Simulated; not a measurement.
**Ta_i (6-fold void) (0) in a 40-atom cell of KTaO3 (Pm-3m)**

Wanted: the geometry of Ta_i (6-fold void) at charge 0 in KTaO3 (Pm-3m), and the states that it brings. We take a cell of 40 host atoms with 1 Ta put in.

Calculated with an electronic-structure code; plane-wave PAW DFT, LDA, PBEsol and r2SCAN; relaxation and single points of a defect supercell.

Most raw output is cut from this account.

## 1. The starting structure

The cell holds 41 atoms: 8 K, 9 Ta and 24 O. Cell: a = 7.904 Å, b = 7.904 Å, c = 7.904 Å, α = 90.0°, β = 90.0°, γ = 90.0°. It derives from KTaO3 (space group Pm-3m). Nearest the centre at fractional (0.250, 0.250, 1.000): Ta41 at 0.00 Å, K1 at 1.98 Å, K6 at 1.98 Å, O3 at 1.98 Å, O15 at 1.98 Å, O23 at 1.98 Å, O5 at 1.98 Å, Ta12 at 2.79 Å.

Structure file:

```xyz
41
Lattice="7.9040 0.0000 0.0000 0.0000 7.9040 0.0000 0.0000 0.0000 7.9040" Properties=species:S:1:pos:R:3 pbc="T T T"
K     1.9760    1.9760    1.9760
Ta    0.0000    0.0000    0.0000
O     0.0000    1.9760    0.0000
O     0.0000    0.0000    1.9760
O     1.9760    0.0000    0.0000
K     1.9760    1.9760    5.9280
Ta    0.0000    0.0000    3.9520
O     0.0000    1.9760    3.9520
O     0.0000    0.0000    5.9280
O     1.9760    0.0000    3.9520
K     1.9760    5.9280    1.9760
Ta    0.0000    3.9520    0.0000
O     0.0000    5.9280    0.0000
O     0.0000    3.9520    1.9760
O     1.9760    3.9520    0.0000
K     1.9760    5.9280    5.9280
Ta    0.0000    3.9520    3.9520
O     0.0000    5.9280    3.9520
O     0.0000    3.9520    5.9280
O     1.9760    3.9520    3.9520
K     5.9280    1.9760    1.9760
Ta    3.9520    0.0000    0.0000
O     3.9520    1.9760    0.0000
O     3.9520    0.0000    1.9760
O     5.9280    0.0000    0.0000
K     5.9280    1.9760    5.9280
Ta    3.9520    0.0000    3.9520
O     3.9520    1.9760    3.9520
O     3.9520    0.0000    5.9280
O     5.9280    0.0000    3.9520
K     5.9280    5.9280    1.9760
Ta    3.9520    3.9520    0.0000
O     3.9520    5.9280    0.0000
O     3.9520    3.9520    1.9760
O     5.9280    3.9520    0.0000
K     5.9280    5.9280    5.9280
Ta    3.9520    3.9520    3.9520
O     3.9520    5.9280    3.9520
O     3.9520    3.9520    5.9280
O     5.9280    3.9520    3.9520
Ta    1.9760    1.9760    7.9040
```

Screening for the image-charge correction: ε∞ = 5.45, ε0 = 231.95, computed on the host (DFPT, LDA).

The cell's shortest repeat is 7.9 Å.

Spin is on, and the cell's moment is fixed at 1 μB.

## 2. Geometry, LDA

Random displacements of about 0.03 Å break the site symmetry at the start, so that the relaxation can reach a distorted minimum if there is one. Forces are taken at one point at (¼, ¼, ¼). The electron count is odd, so at least one spin is unpaired; this run locks the moment at 1 μB.

Contents of q0_M1.relax/input.yaml:

```yaml
crystal:
  lattice:
    - [3.95197806, 0.0, 0.0]
    - [0.0, 3.95197806, 0.0]
    - [0.0, 0.0, 3.95197806]
  atoms:
    - { symbol: K, position: [0.5, 0.5, 0.5] }
    - { symbol: Ta, position: [0.0, 0.0, 0.0] }
    - { symbol: O, position: [0.0, 0.5, 0.0] }
    - { symbol: O, position: [0.0, 0.0, 0.5] }
    - { symbol: O, position: [0.5, 0.0, 0.0] }
  supercell: [2, 2, 2]
  defects: [{ interstitial: { symbol: Ta, position: [0.25, 0.25, 1.0] } }]
basis:
  ecutwfc: 420
  xc_grid: 2
hamiltonian:
  xc: lda
kpoints:
  mp_grid: { grid: [1, 1, 1], shift: [0.25, 0.25, 0.25] }
magnetization:
  spin_polarized: true
  initial_magnetization: 1
  spin_locking: { lock_magnetization: hard }
scf:
  occupations: { method: fixed }
  max_iter: 100
output:
  forces: true
  charged_corrections: { epsilon: 5.45, static_epsilon: 231.95 }
relax:
  f_tol: 0.01
  max_steps: 80
  random_displacement: { amplitude: 0.03, seed: 8200 }
checkpoint:
  write: "../q0_M1.relax.run"
  compress: false
  write_wavefunctions: true
  write_every: 100000
```

Command:

```console
dft run input.yaml --threads 4 --pin off --max-ram 6594MiB --backend cpu --events-out ev --progress --plain --runs-dir out
```

Run time: 91 s. Hardware: 4 threads of Intel Xeon Platinum 8488C (Sapphire Rapids), shared host; peak memory 1.4 GiB; 5.7 min of CPU time.

Relaxation path:

```csv
step,energy less that of the first step (eV),largest force component (eV/Å)
1,0.0000,13.6309
2,-4.0588,4.4348
3,-5.2743,1.8208
4,-5.5785,0.2214
5,-5.5807,0.4462
6,-5.6106,0.1091
7,-5.6117,0.0458
8,-5.6124,0.0222
9,-5.6126,0.0109
10,-5.6126,0.0098
```

The atoms that moved most (Å, from the sites as typed, ahead of the random displacement, the mean shift of all atoms taken out):

```csv
atom,dx,dy,dz,length
K1,0.019,0.020,0.413,0.414
K6,-0.018,-0.019,-0.413,0.414
O15,-0.033,0.138,0.031,0.146
O5,0.033,-0.138,-0.031,0.145
O3,-0.137,0.033,-0.032,0.145
O23,0.137,-0.033,0.031,0.145
Ta22,0.064,-0.064,-0.001,0.091
Ta12,-0.064,0.064,0.000,0.091
```

The largest force component ends at 0.0098 eV/Å, within the tolerance of 0.01 eV/Å. The energy fell by 5.61 eV, counted from the randomly displaced start.

Neighbours of Ta41 at the end:

```csv
atom,distance (Å)
O3,2.114
O23,2.114
O15,2.115
O5,2.115
K6,2.389
K1,2.389
Ta32,2.792
Ta2,2.793
```

## 3. Single point on the relaxed structure

Defect states can disperse in a cell of this size, so the energy is taken again at a 2×2×2 shifted mesh, on the relaxed structure. This run also reports how far each state near the gap is spread, and the spin density at the nuclei.

The sampling is now a 2×2×2 shifted mesh.

Contents of q0_M1.point/input.yaml:

```yaml
crystal:
  checkpoint: "../q0_M1.relax.run"
  host: checkpoint
basis:
  ecutwfc: 420
  xc_grid: 2
hamiltonian:
  xc: lda
kpoints:
  mp_grid: { grid: [2, 2, 2], shift: [0.5, 0.5, 0.5] }
magnetization:
  spin_polarized: true
  initial_magnetization: 1
  spin_locking: { lock_magnetization: hard }
scf:
  occupations: { method: fermi_dirac, width: 0.01 }
  max_iter: 100
output:
  forces: true
  eigenvalues: true
  charged_corrections:
    epsilon: 5.45
    static_epsilon: 231.95
    defect_position: [0.25, 0.25, 1.0]
  eigenstates: { localisation: true }
  populations: true
  efg: {}
checkpoint:
  write: "../q0_M1.point.run"
  compress: false
  write_wavefunctions: false
  write_every: 100000
```

Run time: 86 s. Hardware: 4 threads; peak memory 2.4 GiB.

Under LDA at a 2×2×2 shifted mesh the largest force component on this structure is 0.13 eV/Å, so it isn't at rest in these settings.

States next to the filling edge at the first k-point, on the run's own zero (eigenstates.tsv). The participation number counts the atoms that a state is spread over, of 41; bands count from 0.

```csv
spin,band,energy (eV),occupation,participation,largest share on,share
down,160,9.272,1.00,21.6,O9,0.07
down,161,9.361,1.00,21.4,O9,0.08
down,162,9.365,1.00,21.2,O19,0.07
down,163,9.383,1.00,22.0,O34,0.07
down,164,11.253,1.00,9.1,Ta41,0.26
down,165,12.118,1.00,8.5,Ta41,0.31
down,166,12.372,0.00,8.3,Ta41,0.32
down,167,12.700,0.00,11.5,Ta17,0.14
down,168,12.879,0.00,21.0,Ta27,0.07
down,169,12.935,0.00,4.2,Ta41,0.45
down,170,12.955,0.00,18.8,Ta7,0.08
up,161,9.351,1.00,21.3,O34,0.08
up,162,9.354,1.00,21.2,O19,0.07
up,163,9.371,1.00,21.9,O34,0.06
up,164,11.164,1.00,8.8,Ta41,0.27
up,165,11.990,1.00,4.7,Ta41,0.44
up,166,11.992,1.00,6.8,Ta41,0.36
up,167,12.596,0.00,4.5,Ta41,0.42
up,168,12.750,0.00,13.0,Ta41,0.13
up,169,12.875,0.00,19.3,Ta27,0.08
up,170,12.924,0.00,18.9,Ta7,0.08
up,171,13.217,0.00,18.5,Ta41,0.13
```

Under LDA at the first k-point of a 2×2×2 shifted mesh, the highest filled state is spin down, spread over 8 of 41 atoms, and the lowest empty one, 0.25 eV above it, is spin down, spread over 8 of 41 atoms.

Valence electrons by atom (Löwdin), nearest atoms first, with the excess over far atoms of the same element, which can also hold differences between inequivalent host sites (the log counts sites from 0):

```csv
atom,distance from the centre (Å),electrons,excess
Ta41,0.01,12.470,1.009
O15,2.11,6.650,-0.075
O23,2.11,6.650,-0.075
O3,2.11,6.650,-0.075
O5,2.12,6.650,-0.075
K1,2.38,8.095,-0.112
K6,2.39,8.095,-0.112
Ta32,2.79,11.577,0.115
```

The largest moments in the atoms' spheres: Ta41 0.29, O23 0.02, O3 0.02, O15 0.02, O5 0.02, K6 0.02 μB.

Contact couplings A = (2/3) μ0 ge μB gN μN ρs / (2S h), for each element's most abundant magnetic isotope:

```csv
atom,isotope,distance from the centre (Å),contact spin density (e/Å³),A (MHz)
Ta41,181Ta,0.01,-3.08,-247.1
Ta2,181Ta,2.80,-0.184,-14.8
Ta32,181Ta,2.79,-0.184,-14.8
Ta7,181Ta,4.84,-0.0709,-5.7
Ta37,181Ta,4.85,-0.0707,-5.7
Ta12,181Ta,2.88,-0.0653,-5.2
Ta22,181Ta,2.89,-0.0650,-5.2
Ta17,181Ta,4.85,-0.0130,-1.0
Ta27,181Ta,4.86,-0.0126,-1.0
K1,39K,2.38,-0.0307,-0.9
```

## 4. Levels and charges at this geometry, PBEsol

PBEsol on the same structure is run to see how far the result rests on the functional, though not on the errors that semilocal functionals share; the sampling changes too, to one point at (¼, ¼, ¼), so differences hold both changes. This run also reports how far each state near the gap is spread, and the spin density at the nuclei.

The sampling is now one point at (¼, ¼, ¼).

q0_M1.pbesol/input.yaml, as its differences from q0_M1.point/input.yaml of step 3:

```diff
@@ -7,5 +7,5 @@
 hamiltonian:
-  xc: lda
+  xc: pbesol
 kpoints:
-  mp_grid: { grid: [2, 2, 2], shift: [0.5, 0.5, 0.5] }
+  mp_grid: { grid: [1, 1, 1], shift: [0.25, 0.25, 0.25] }
 magnetization:
@@ -27,4 +27,10 @@
   efg: {}
+  band_densities: [{ bands: [v1, v1] }, { bands: [c1, c1] }]
+  write_density: true
+  write_potential: true
+  volumetric_format: npy
+  elf: true
 checkpoint:
-  write: "../q0_M1.point.run"
+  read: "../q0_M1.relax.run"
+  write: "../q0_M1.pbesol.run"
   compress: false
```

The job ended after 27 s (4 threads; peak memory 1.4 GiB).

Under PBEsol at one point at (¼, ¼, ¼) the largest force component on this structure is 0.21 eV/Å, so it isn't at rest in these settings.

Under PBEsol at one point at (¼, ¼, ¼), the highest filled state is spin down, spread over 9 of 41 atoms, and the lowest empty one, 0.34 eV above it, is spin down, spread over 11 of 41 atoms.

The largest moments in the atoms' spheres: Ta41 0.32, O3 0.02, O23 0.02, O5 0.02, O15 0.02, K6 0.02 μB.

Isotropic hyperfine couplings from the contact spin densities (Fermi contact term with core polarisation, no dipolar part), the largest:

```csv
atom,isotope,distance from the centre (Å),contact spin density (e/Å³),A (MHz)
Ta41,181Ta,0.01,-3.68,-295.4
Ta2,181Ta,2.80,-0.152,-12.2
Ta32,181Ta,2.79,-0.151,-12.2
Ta7,181Ta,4.84,-0.0402,-3.2
Ta37,181Ta,4.85,-0.0400,-3.2
```

Spin density in the ac plane at fractional y = 0.250, through the centre, with atoms of K and O and Ta within 0.45 Å of it.

Ten even steps from '_' (-0.01 e/Å³) to '@' (0.16 e/Å³), each cell a mean:
```
::____--##--++++::____--::________________--
..__..++##::**%%--____....________________::
____..::--__::==::__________________________
______....__......__________________________
____________________________________________
____________________________________________
____________________________________________
________..__________________________________
____________________________________________
____________________________________________
____________________________________________
____________________________________________
____________________________________________
____________________________________________
________..__..______________________________
____________________________________________
____________________________________________
______....____..____________________________
____..::::....::..__________________________
____..==##::--++::____....__________________
..__..++@@==**##::____--::______________..::
..____..------::______::..________________::
```
Columns run along a (7.9 Å), rows up along c (7.9 Å). Atoms in or near the plane, at fractional coordinates: K at (0.25, 0.30), O at (0.98, 0.00), K at (0.25, 0.70), O at (0.00, 0.50), K at (0.75, 0.25), O at (0.52, 0.00), K at (0.75, 0.75), O at (0.50, 0.50), Ta at (0.25, 0.00).

## 5. Single point on the relaxed structure, r2SCAN

r2SCAN on the same structure is run to see how far the result rests on the functional, though not on the errors that semilocal functionals share. This run also reports how far each state near the gap is spread, and the spin density at the nuclei.

q0_M1.r2scan/input.yaml, as its differences from q0_M1.pbesol/input.yaml of step 4:

```diff
@@ -4,6 +4,6 @@
 basis:
-  ecutwfc: 420
+  ecutwfc: 500
   xc_grid: 2
 hamiltonian:
-  xc: pbesol
+  xc: r2scan
 kpoints:
@@ -31,6 +31,4 @@
   volumetric_format: npy
-  elf: true
 checkpoint:
-  read: "../q0_M1.relax.run"
-  write: "../q0_M1.pbesol.run"
+  write: "../q0_M1.r2scan.run"
   compress: false
```

Wall time 67 s (4 threads); peak memory 1.9 GiB.

Under r2SCAN at one point at (¼, ¼, ¼) the largest force component on this structure is 0.42 eV/Å, so it isn't at rest in these settings.

Under r2SCAN at one point at (¼, ¼, ¼), the highest filled state is spin down, spread over 9 of 41 atoms, and the lowest empty one, 0.50 eV above it, is spin down, spread over 18 of 41 atoms.

The largest moments in the atoms' spheres: Ta41 0.41, O3 0.03, O23 0.03, O15 0.03, O5 0.03, K6 0.02 μB.

Isotropic hyperfine couplings from the contact spin densities (Fermi contact term with core polarisation, no dipolar part), the largest:

```csv
atom,isotope,distance from the centre (Å),contact spin density (e/Å³),A (MHz)
Ta41,181Ta,0.01,-5.11,-410.1
Ta27,181Ta,4.86,0.0861,6.9
Ta17,181Ta,4.85,0.0854,6.9
O23,17O,2.11,0.0594,-5.3
O3,17O,2.11,0.0593,-5.3
```

Spin density in the ac plane at fractional y = 0.250, through the centre, with atoms of K and O and Ta within 0.45 Å of it.

Ten even steps from '_' (0.00 e/Å³) to '@' (0.22 e/Å³), each cell a mean:
```
..____--**--++++..____--..________________--
____..==**..##%%--____..__________________..
______....__--==::__________________________
____________......__________________________
____________________________________________
____________________________________________
____________________________________________
____________________________________________
____________________________________________
____________________________________________
____________________________________________
____________________________________________
____________________________________________
____________________________________________
____________________________________________
____________________________________________
____________________________________________
________..__________________________________
____..::--..__..____________________________
____..++%%::..--..__________________________
..__..++@@--==##::____::..________________::
..______::::--::______::__________________::
```
Columns run along a (7.9 Å), rows up along c (7.9 Å). Atoms in or near the plane, at fractional coordinates: K at (0.25, 0.30), O at (0.98, 0.00), K at (0.25, 0.70), O at (0.00, 0.50), K at (0.75, 0.25), O at (0.52, 0.00), K at (0.75, 0.75), O at (0.50, 0.50), Ta at (0.25, 0.00).

## 6. Outcome

```json
{"charge": "0", "total moment": "1.00 μB, locked in the input", "energy gained in the first finished relaxation of this state as set up": "5.61 eV, from the start as set up", "largest displacement from the places given at the start (LDA)": "0.41 Å", "neighbours of Ta41 (LDA)": "O 2.11, O 2.11, O 2.11, O 2.11, K 2.39, K 2.39 Å", "highest filled state at the first k-point (LDA, 2×2×2 shifted mesh)": "spin down, spread over 8 of 41 atoms", "lowest empty state at the first k-point (LDA, 2×2×2 shifted mesh)": "0.25 eV above it, spin down, spread over 8 of 41 atoms", "largest contact hyperfine coupling (LDA, 2×2×2 shifted mesh)": "-247 MHz (181Ta, Ta41)", "highest filled state at the first k-point (PBEsol, one point at (¼, ¼, ¼))": "spin down, spread over 9 of 41 atoms", "lowest empty state at the first k-point (PBEsol, one point at (¼, ¼, ¼))": "0.34 eV above it, spin down, spread over 11 of 41 atoms", "highest filled state at the first k-point (r2SCAN, one point at (¼, ¼, ¼))": "spin down, spread over 9 of 41 atoms", "lowest empty state at the first k-point (r2SCAN, one point at (¼, ¼, ¼))": "0.50 eV above it, spin down, spread over 18 of 41 atoms"}
```

What this shows: At charge 0 the cell relaxes by 5.61 eV from its start (a figure that depends in part on that start) in its first finished relaxation; after the last one (LDA) atoms stand up to 0.41 Å from the places given at the start; at the first k-point (LDA, 2×2×2 shifted mesh) the highest filled state is spread over 8 of 41 atoms and the lowest empty one lies 0.25 eV above it. The energy fell by 5.613 eV from the randomly displaced start; against the sites as typed, K1 ends farthest off, by 0.41 Å, once the mean shift is taken out. Under LDA at a 2×2×2 shifted mesh the largest force component on this structure is 0.13 eV/Å, so it isn't at rest in these settings. Under PBEsol at one point at (¼, ¼, ¼) the largest force component on this structure is 0.21 eV/Å, so it isn't at rest in these settings. Limits (LDA results): the images are only 7.9 Å apart; the static dielectric constant is over ten times the electronic one, which points to a soft mode and may be far too large; LDA makes the gap too small and tends to spread out bound carriers; spin–orbit coupling, which can matter with heavy atoms, is left out; force components of up to 0.13 eV/Å remain in a run at the final settings.

[Logs are printed without paths, hosts, clocks, repeated set-up lines and the standing remarks that a program may print on its own settings, such as how far it seeks lower states.]

[Hosts, paths, dates, database ids (printed as entryN), source tags and the programs' standing remarks are cut or masked in the printed files.]

[A defect's name tells the site on which it was built; relaxed atoms can leave that site.]

[For some hosts the program warned that the k-mesh of the response run may be too coarse for force constants and the static dielectric constant; such warnings are not shown here.]
